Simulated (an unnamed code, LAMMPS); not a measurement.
**Glassy 38BaO-62TiO2 (mol %) (110 atoms): from LDA to hybrid functionals**

What does exact exchange change in glassy 38BaO-62TiO2 (mol %) (110 atoms)?

Method: Kohn-Sham DFT, PBE, PAW (set soft_2), plane waves, in the unnamed code.

## (1) The structure

The cell holds 110 atoms: 16 Ba, 26 Ti and 68 O. Cell: a = 11.891 Å, b = 11.891 Å, c = 11.891 Å, α = 90.0°, β = 90.0°, γ = 90.0°. 110 atoms (16 Ba, 26 Ti, 68 O) placed at random at 4.67 g/cm³, melted at 4000 K for 10 ps at fixed volume with the Morse and Coulomb pair potential with partial charges (Pedone, Malavasi, Menziani, Cormack and Segre, J. Phys. Chem. B 110, 11780 (2006)). Quenched from 4000 K to 300 K at 20 K/ps and fixed volume, held 10 ps at zero pressure, then minimised at fixed cell.

Limits known from the start: The quench rate of 20 K/ps far exceeds what a furnace or splat quench reaches, so expect more defects and frozen-in strain than in a real sample. The starting topology of bonds comes from the classical model, and needn't be the one that DFT or experiment would give. Sampling is at Γ alone, for a cell whose shortest periodic width is 12 Å. Spin–orbit coupling is left out, which matters for the levels of the heavy elements.

## (2) Making the structure

A classical potential supplies the starting structure, since it reaches far longer times than DFT.

This step: classical MD, Morse and Coulomb pair potential with partial charges (Pedone, Malavasi, Menziani, Cormack and Segre, J. Phys. Chem. B 110, 11780 (2006)) (LAMMPS 22 Jul 2025 - Update 4).

in.lmp

```
# melt-quench of Ba16Ti26O68
units metal
atom_style charge
boundary p p p
region box block 0 11.7178 0 11.7178 0 11.7178
create_box 3 box
mass 1 137.3270   # Ba
mass 2 47.8670   # Ti
mass 3 15.9990   # O
create_atoms 1 random 16 364961 NULL overlap 1.5 maxtry 2000
create_atoms 2 random 26 364968 NULL overlap 1.5 maxtry 2000
create_atoms 3 random 68 364975 NULL overlap 1.5 maxtry 2000
pair_style hybrid/overlay pedone 5.5 coul/long 8.0
pair_coeff * * coul/long
pair_coeff 1 3 pedone 0.065011 1.547596 3.393410 5   # Ba-O
pair_coeff 2 3 pedone 0.024235 2.254703 2.708943 1   # Ti-O
pair_coeff 3 3 pedone 0.042395 1.379316 3.618701 22   # O-O
set type 1 charge 1.2
set type 2 charge 2.4
set type 3 charge -1.2
kspace_style pppm 1.0e-4
neigh_modify delay 0 every 1 check yes
thermo_style custom step time temp pe press density
thermo_modify norm yes
timestep 0.002
thermo 100
min_style cg
minimize 1e-4 1e-4 200 2000
reset_timestep 0
velocity all create 4000 364962 mom yes dist gaussian
fix lim all nve/limit 0.05
fix lan all langevin 4000 4000 0.2 364963 zero yes
thermo 500
run 1000 post no
# [... 10 lines left out ...]
thermo 1666
fix md all npt temp 300 300 0.2 iso 0 0 2
run 5000 post no
unfix md
thermo 100
min_style cg
minimize 0 1e-3 2000 20000
write_dump all custom glass.dump id type xs ys zs modify sort id
```

Launch:

```bash
lmp -in in.lmp -log none -nocite
```

Numbers of over 12 decimals in the logs are rounded to 6 here.

The program printed:

```text
LAMMPS (22 Jul 2025 - Update 4)
Created orthogonal box = (0 0 0) to (11.7178 11.7178 11.7178)
Created 16 atoms
Created 26 atoms
Created 68 atoms
PPPM initialization ...
  G vector (1/distance) = 0.3756477
  grid = 12 12 12
  estimated relative force accuracy = 7.6763825e-05
   Step          Time           Temp          PotEng         Press         Density
         0   0              0              0.043450855    939975.85      4.6749916
        98   0.196          0             -12.783504      61084.376      4.6749916
Minimization stats:
  Stopping criterion = energy tolerance
[... 37 lines left out ...]
    103292   206.584        308.55453     -12.889227      1549.8134      4.4866205
    103500   207            296.9054      -12.889574      1896.7776      4.4741838
   Step          Time           Temp          PotEng         Press         Density
    103500   207            296.9054      -12.889571      1898.8064      4.4741838
    103517   207.034        296.9054      -12.930524     -2644.4507      4.4741838
Minimization stats:
  Stopping criterion = linesearch alpha is zero
  Energy initial, next-to-last, final =
      -12.889571470811  -12.9305242283351  -12.9305242283351
  Force two-norm initial, final = 11.903423 0.53785049
  Iterations, force evaluations = 17 65
```

## (3) Plane-wave single point

This run is the reference for what follows, at a cutoff of 420 eV.

input.yaml

```yaml
crystal:
  lattice:
    - [11.89054, 0.0, 0.0]
    - [0.0, 11.89054, 0.0]
    - [0.0, 0.0, 11.89054]
  atoms:
    - { symbol: Ba, position: [0.10246, 0.82659, 0.66328] }
    - { symbol: Ba, position: [0.30773, 0.54684, 0.6124] }
    - { symbol: Ba, position: [0.65959, 0.16516, 0.65676] }
    - { symbol: Ba, position: [0.45796, 0.59228, 0.00658] }
    - { symbol: Ba, position: [0.05826, 0.25891, 0.43918] }
    - { symbol: Ba, position: [0.27557, 0.32159, 0.98473] }
    - { symbol: Ba, position: [0.50957, 0.31842, 0.23838] }
    - { symbol: Ba, position: [0.97604, 0.5639, 0.1647] }
    - { symbol: Ba, position: [0.53539, 0.84161, 0.56502] }
    - { symbol: Ba, position: [0.37687, 0.78548, 0.30531] }
    - { symbol: Ba, position: [0.71347, 0.85752, 0.16704] }
    - { symbol: Ba, position: [0.88772, 0.4209, 0.75897] }
    - { symbol: Ba, position: [0.24683, 0.45864, 0.24432] }
    - { symbol: Ba, position: [0.49715, 0.09611, 0.04782] }
    - { symbol: Ba, position: [0.60516, 0.54415, 0.67059] }
    - { symbol: Ba, position: [0.30712, 0.80616, 0.85699] }
    - { symbol: Ti, position: [0.01835, 0.55212, 0.51025] }
    - { symbol: Ti, position: [0.97013, 0.09502, 0.68306] }
    - { symbol: Ti, position: [0.60233, 0.83465, 0.84169] }
    - { symbol: Ti, position: [0.50957, 0.33877, 0.82733] }
    - { symbol: Ti, position: [0.56185, 0.57078, 0.358] }
    - { symbol: Ti, position: [0.76857, 0.39202, 0.45392] }
    - { symbol: Ti, position: [0.77599, 0.04559, 0.91234] }
    - { symbol: Ti, position: [0.8393, 0.75262, 0.69027] }
    - { symbol: Ti, position: [0.40588, 0.2689, 0.53352] }
    - { symbol: Ti, position: [0.27406, 0.10236, 0.26511] }
    - { symbol: Ti, position: [0.39133, 0.06992, 0.76967] }
    - { symbol: Ti, position: [0.79897, 0.70716, 0.41572] }
    - { symbol: Ti, position: [0.08252, 0.75841, 0.36661] }
    - { symbol: Ti, position: [0.14839, 0.31966, 0.70881] }
    - { symbol: Ti, position: [0.1619, 0.06862, 0.89495] }
    - { symbol: Ti, position: [0.72803, 0.33533, 0.98893] }
    - { symbol: Ti, position: [0.25871, 0.03125, 0.55179] }
    - { symbol: Ti, position: [0.825, 0.98129, 0.47332] }
    - { symbol: Ti, position: [0.9934, 0.25268, 0.05661] }
    - { symbol: Ti, position: [0.01138, 0.00529, 0.26757] }
    - { symbol: Ti, position: [0.78999, 0.19436, 0.24124] }
    - { symbol: Ti, position: [0.12021, 0.5603, 0.90002] }
    - { symbol: Ti, position: [0.56164, 0.05646, 0.36314] }
    - { symbol: Ti, position: [0.96865, 0.83703, 0.98075] }
    - { symbol: Ti, position: [0.1883, 0.83826, 0.1073] }
    - { symbol: Ti, position: [0.79197, 0.63064, 0.94116] }
    - { symbol: O, position: [0.93442, 0.79993, 0.82717] }
    - { symbol: O, position: [0.72485, 0.30662, 0.14586] }
    - { symbol: O, position: [0.0751, 0.44698, 0.607] }
    - { symbol: O, position: [0.78672, 0.62892, 0.78821] }
    - { symbol: O, position: [0.09351, 0.16835, 0.98752] }
    - { symbol: O, position: [0.14486, 0.937, 0.97904] }
    - { symbol: O, position: [0.65606, 0.94974, 0.93742] }
    - { symbol: O, position: [0.96998, 0.5596, 0.92526] }
    - { symbol: O, position: [0.50216, 0.73458, 0.78088] }
    - { symbol: O, position: [0.68809, 0.65349, 0.32528] }
    - { symbol: O, position: [0.90757, 0.16986, 0.15001] }
    - { symbol: O, position: [0.3307, 0.78981, 0.0727] }
    - { symbol: O, position: [0.70982, 0.16961, 0.96698] }
    - { symbol: O, position: [0.11021, 0.05921, 0.57834] }
    - { symbol: O, position: [0.00798, 0.90012, 0.16031] }
    - { symbol: O, position: [0.50836, 0.33807, 0.99522] }
    - { symbol: O, position: [0.38844, 0.11855, 0.61468] }
    - { symbol: O, position: [0.2408, 0.96054, 0.19909] }
    - { symbol: O, position: [0.10979, 0.11666, 0.26914] }
    - { symbol: O, position: [0.47427, 0.55863, 0.23976] }
    - { symbol: O, position: [0.86, 0.73102, 0.03665] }
    - { symbol: O, position: [0.88074, 0.05179, 0.33282] }
    - { symbol: O, position: [0.503, 0.96082, 0.77671] }
    - { symbol: O, position: [0.8828, 0.8784, 0.58936] }
    - { symbol: O, position: [0.79661, 0.85465, 0.38704] }
    - { symbol: O, position: [0.66109, 0.35782, 0.84109] }
    - { symbol: O, position: [0.16301, 0.73875, 0.24302] }
    - { symbol: O, position: [0.6745, 0.02407, 0.48129] }
    - { symbol: O, position: [0.65305, 0.72127, 0.94803] }
    - { symbol: O, position: [0.88453, 0.30928, 0.96679] }
    - { symbol: O, position: [0.13223, 0.67718, 0.48238] }
    - { symbol: O, position: [0.30336, 0.89961, 0.49385] }
    - { symbol: O, position: [0.64015, 0.44865, 0.39946] }
    - { symbol: O, position: [0.13546, 0.41853, 0.82614] }
    - { symbol: O, position: [0.87834, 0.96378, 0.98304] }
    - { symbol: O, position: [0.21947, 0.53753, 0.01155] }
    [... 26 atom lines left out ...]
    - { symbol: O, position: [0.52036, 0.18745, 0.44485] }
    - { symbol: O, position: [0.27272, 0.12035, 0.42273] }
    - { symbol: O, position: [0.86797, 0.50453, 0.46357] }
    - { symbol: O, position: [0.4336, 0.07533, 0.26868] }
    - { symbol: O, position: [0.83487, 0.0873, 0.78113] }
    - { symbol: O, position: [0.302, 0.22868, 0.18321] }
kpoints:
  mp_grid: { grid: [1, 1, 1] }
hamiltonian:
  xc: pbe
scf:
  occupations: { method: gaussian, width: 0.05 }
output:
  forces: true
  stress: true
  populations: true
  dos:
    method: { smearing: { sigma: 0.08 } }
    de: 0.1
    projected: { site_lists: { Ba: [Ba], O: [O], Ti: [Ti] } }
  eigenvalues: true
  write_density: true
  write_potential: true
  volumetric_format: npy
```

Launch:

```bash
dft run input.yaml --threads 4 --pin off --max-ram 8192MiB --backend cpu --events-out ev --progress --plain --runs-dir out
```

The program printed:

```text
Engine: dft, aarch64-unknown-linux-gnu
Pseudopotentials: kind: paw
Pseudopotential: Ba, paw, valence charge 10, recommended cutoff 420 eV (normal), Ba.paw
Pseudopotential: Ti, paw, valence charge 12, recommended cutoff 420 eV (normal), Ti.paw
Pseudopotential: O, paw, valence charge 6, recommended cutoff 420 eV (normal), O.paw
[... 5 lines on functional and potentials left out ...]
Crystal: 110 atoms, lattice volume = 1681.143 Å³
Basis set: ecut = 420 eV, 32795 PW (Γ), exchange–correlation on 160×160×160 points (8 copies of the dense FFT grid, shifted against one another)
Bands: 550, of which v1, the nominal top of the filled ones, is band 440 counted from 1 (439 counted from 0)
Symmetry: 1 space group operations
Space group: P1 (ITA 1), of the structure as read, at distance tolerance 1.2e-4 Å
k-points: 1
[... 7 lines on functional and potentials left out ...]
Initial density: superposition of atomic densities (neutral atoms: chi_scale 0, normalization atom), corrected by the library's trained network
Initial wavefunctions: pseudopotential atomic-orbital guess
Functional: x = pbe(κ = 0.804, μ = 0.219515), c = pbe(β = 0.066725)
SCF iter   1: F=—  HF=-198924.294007 eV  |F-HF|=—  |Δ(HF+E_count)|=         —  Δρ=3.81e-3  dr2=2.68e-1  ethr=1.77e-3  ⟨swp⟩=6.0  Hψ=2408  notcnv=0  defer=37
preconditioner: auto → Resta (q_TF=auto, 2.449 Å⁻¹)  ε∞=5.5  [insulator: Δε(μ)=2.425 eV  Ē_g=10.769 eV  σ=0.050 eV  W_gap=1.00  n_scr=436 (ndim 8)  ℏωp=22.9 eV  f_vac=0.064  D(μ)=0.00/eV (n_scr^D=0)  ε∞_Penn≈5.5]
SCF iter   2: F=—  HF=-198924.279650 eV  |F-HF|=—  |Δ(HF+E_count)|=   1.44e-2  Δρ=2.22e-3  dr2=6.52e-2  ethr=3.05e-5  ⟨swp⟩=2.0  Hψ=895  notcnv=0  defer=103
SCF iter   3: F=—  HF=-198924.276944 eV  |F-HF|=—  |Δ(HF+E_count)|=   2.71e-3  Δρ=1.06e-3  dr2=2.42e-2  ethr=7.41e-6  ⟨swp⟩=2.0  Hψ=894  notcnv=0  defer=103
SCF iter   4: F=—  HF=-198924.277551 eV  |F-HF|=—  |Δ(HF+E_count)|=   6.07e-4  Δρ=3.89e-4  dr2=3.84e-3  ethr=2.75e-6  ⟨swp⟩=2.0  Hψ=678  notcnv=0  defer=103
SCF iter   5: F=—  HF=-198924.277422 eV  |F-HF|=—  |Δ(HF+E_count)|=   1.29e-4  Δρ=2.02e-4  dr2=8.04e-4  ethr=4.36e-7  ⟨swp⟩=2.0  Hψ=809  notcnv=0  defer=103
SCF iter   6: F=—  HF=-198924.277565 eV  |F-HF|=—  |Δ(HF+E_count)|=   1.43e-4  Δρ=1.23e-4  dr2=3.00e-4  ethr=9.14e-8  ⟨swp⟩=2.0  Hψ=740  notcnv=0  defer=103
SCF iter   7: F=—  HF=-198924.277584 eV  |F-HF|=—  |Δ(HF+E_count)|=   1.85e-5  Δρ=4.91e-5  dr2=5.23e-5  ethr=3.41e-8  ⟨swp⟩=2.0  Hψ=887  notcnv=0  defer=103
SCF iter   8: F=—  HF=-198924.277496 eV  |F-HF|=—  |Δ(HF+E_count)|=   8.80e-5  Δρ=3.14e-5  dr2=2.01e-5  ethr=5.95e-9  ⟨swp⟩=3.0  Hψ=990  notcnv=0  defer=103
SCF iter   9: F=—  HF=-198924.277499 eV  |F-HF|=—  |Δ(HF+E_count)|=   3.19e-6  Δρ=1.14e-5  dr2=2.96e-6  ethr=2.29e-9  ⟨swp⟩=2.0  Hψ=872  notcnv=0  defer=103
SCF iter  10: F=—  HF=-198924.277501 eV  |F-HF|=—  |Δ(HF+E_count)|=   2.00e-6  Δρ=8.26e-6  dr2=1.42e-6  ethr=3.36e-10  ⟨swp⟩=2.0  Hψ=872  notcnv=0  defer=103
SCF iter  11: F=—  HF=-198924.277501 eV  |F-HF|=—  |Δ(HF+E_count)|=   2.67e-7  Δρ=3.74e-6  dr2=2.97e-7  ethr=1.61e-10  ⟨swp⟩=2.0  Hψ=887  notcnv=0  defer=103
SCF iter  12: F=-198924.277501 eV  HF=-198924.277501 eV  |F-HF|=2.47e-8  |Δ(HF+E_count)|=   8.77e-8  Δρ=1.57e-6  dr2=5.78e-8  ethr=1.14e-11  ⟨swp⟩=17.0  Hψ=4420  notcnv=0
SCF 1 converged in 12 iterations: F = -198924.277501 eV  dr2 = 5.78e-8
  greatest PAW one-centre occupation: 0.999 electrons in one spin orbital (limit 2), on the Ti atom at site 26 (counted from 0), in its partial waves of l = 0
SCF converged after 12 iterations
Free energy (F): -198924.277501 eV
Harris-Foulkes:  -198924.277501 eV  (|F-HF|=2.47e-8)
Internal energy: -198924.277501 eV  (E = F + TS)
E sigma→0 (E₀):  -198924.277501 eV
Fermi energy:    8.615363 eV
--- Per-component energies (eV) ---
  E_band       = -6602.217442
  E_kinetic    = 21745.573171
  E_local      = -72575.808280  (includes V_loc(G=0)·N_el)
  E_nonlocal   = 4261.438364
  E_hartree    = 29570.437751
  E_xc         = -10297.149737
  E_vxc        = -11814.007031  (∫ρ·V_xc dr)
  E_paw        = -121546.041505  (= ΣΔE_a)
  E_vpaw       = -7360.450712  (= ΣTr[D̂ρ^β])
  E_aug_tail   = 0.168560  (compensation charges beyond the density's cutoff)
  E_ewald      = -50082.895827
  E_smearing   = -0.000000  (= −TS)
  E_closure    = -0.000000  (closes the sum)
  Σ components = -198924.277501   (vs F -198924.277501, Δ=0.00e0)
--- Forces (eV/Å), atoms counted from 1 ---
  atom   1  Ba    -0.81934660     0.29491160    -0.47857357
  atom   2  Ba    -0.70472299    -0.98962692     0.05645571
  atom   3  Ba    -0.17687031    -0.00727098    -0.53102240
  atom   4  Ba     0.48274298    -0.32718909    -0.47326385
  atom   5  Ba     0.19828318    -0.65672836     0.18172224
  atom   6  Ba    -0.77555859    -0.45545898    -1.17849900
  atom   7  Ba     0.41934082    -0.57449310     0.91140382
  atom   8  Ba    -0.19766694     0.19198391    -0.47060688
  atom   9  Ba     0.28124897     0.54465530     0.14584617
  atom  10  Ba    -0.31736204     1.12722999     0.07647642
  atom  11  Ba     0.68865099     0.05019198     0.01720730
  atom  12  Ba     0.65539771     0.25787651     0.15591019
  atom  13  Ba    -0.67988727    -0.11143469     0.99303423
  atom  14  Ba     0.14962568    -0.03788397    -0.93086984
[...]
atom 109  O      0.12310017     0.48190315    -1.36544566
  atom 110  O      0.24362758     1.25261726    -0.45570000
  max |Σ_I F_I| component: 7.34e-5 eV/Å
--- Stress (GPa, compression-positive) ---
        3.305782       0.561372       0.382960
        0.561372       3.029149       0.654014
        0.382960       0.654014       1.684442
  P = ⅓ Tr σ = 2.6731 GPa (26.731 kbar)
--- Band table (eV) ---
  k-point 0: bands = ["-49.6084", "-49.3129", "-49.3012", "-49.1009", [... 534 levels ...], "12.5049", "12.5172", "12.5444", "12.5897", "12.6094", "12.6220", "12.6688", "12.6976", "12.7235", "12.7436", "12.7656", "12.7761"]
--- Löwdin populations: 110 sites ---
  site symbol       q [e]
     0     Ba      8.2328
     1     Ba      8.2449
     2     Ba      8.2265
[...]
109      O      6.9789
  spilling = 0.007576 (of n_electrons = 880.000000)
```

Elapsed: 56 s, on 4 threads of Arm Neoverse V1, shared host; peak memory 2.6 GiB.

Reading the cycles: dr2 is the Hartree energy of the density residual (eV), the measure of convergence; HF is the Harris–Foulkes estimate of the energy, which meets the free energy F at convergence.

The run gave:

- free energy: -198924.2775 eV
- free energy per atom: -1808.4025 eV/atom
- SCF cycles: 12
- pressure: 2.673 GPa
- r.m.s. force component: 0.7506 eV/Å
- longest force: 2.762 eV/Å
- Fermi energy: 8.615 eV
- gap (highest filled to lowest empty level): 2.338 eV
- spilling of the projection: 0.007576

The r.m.s. force component of 0.75 eV/Å and the pressure of 2.7 GPa set the scale for the differences below.

(Part 1 of 3 ends here.)

[Logs are printed without paths, hosts, clocks, repeated set-up lines and the standing remarks that a program may print on its own settings, such as how far it seeks lower states.]

[Hosts, paths, dates, database ids (printed as entryN), source tags and the programs' standing remarks are cut or masked in the printed files.]
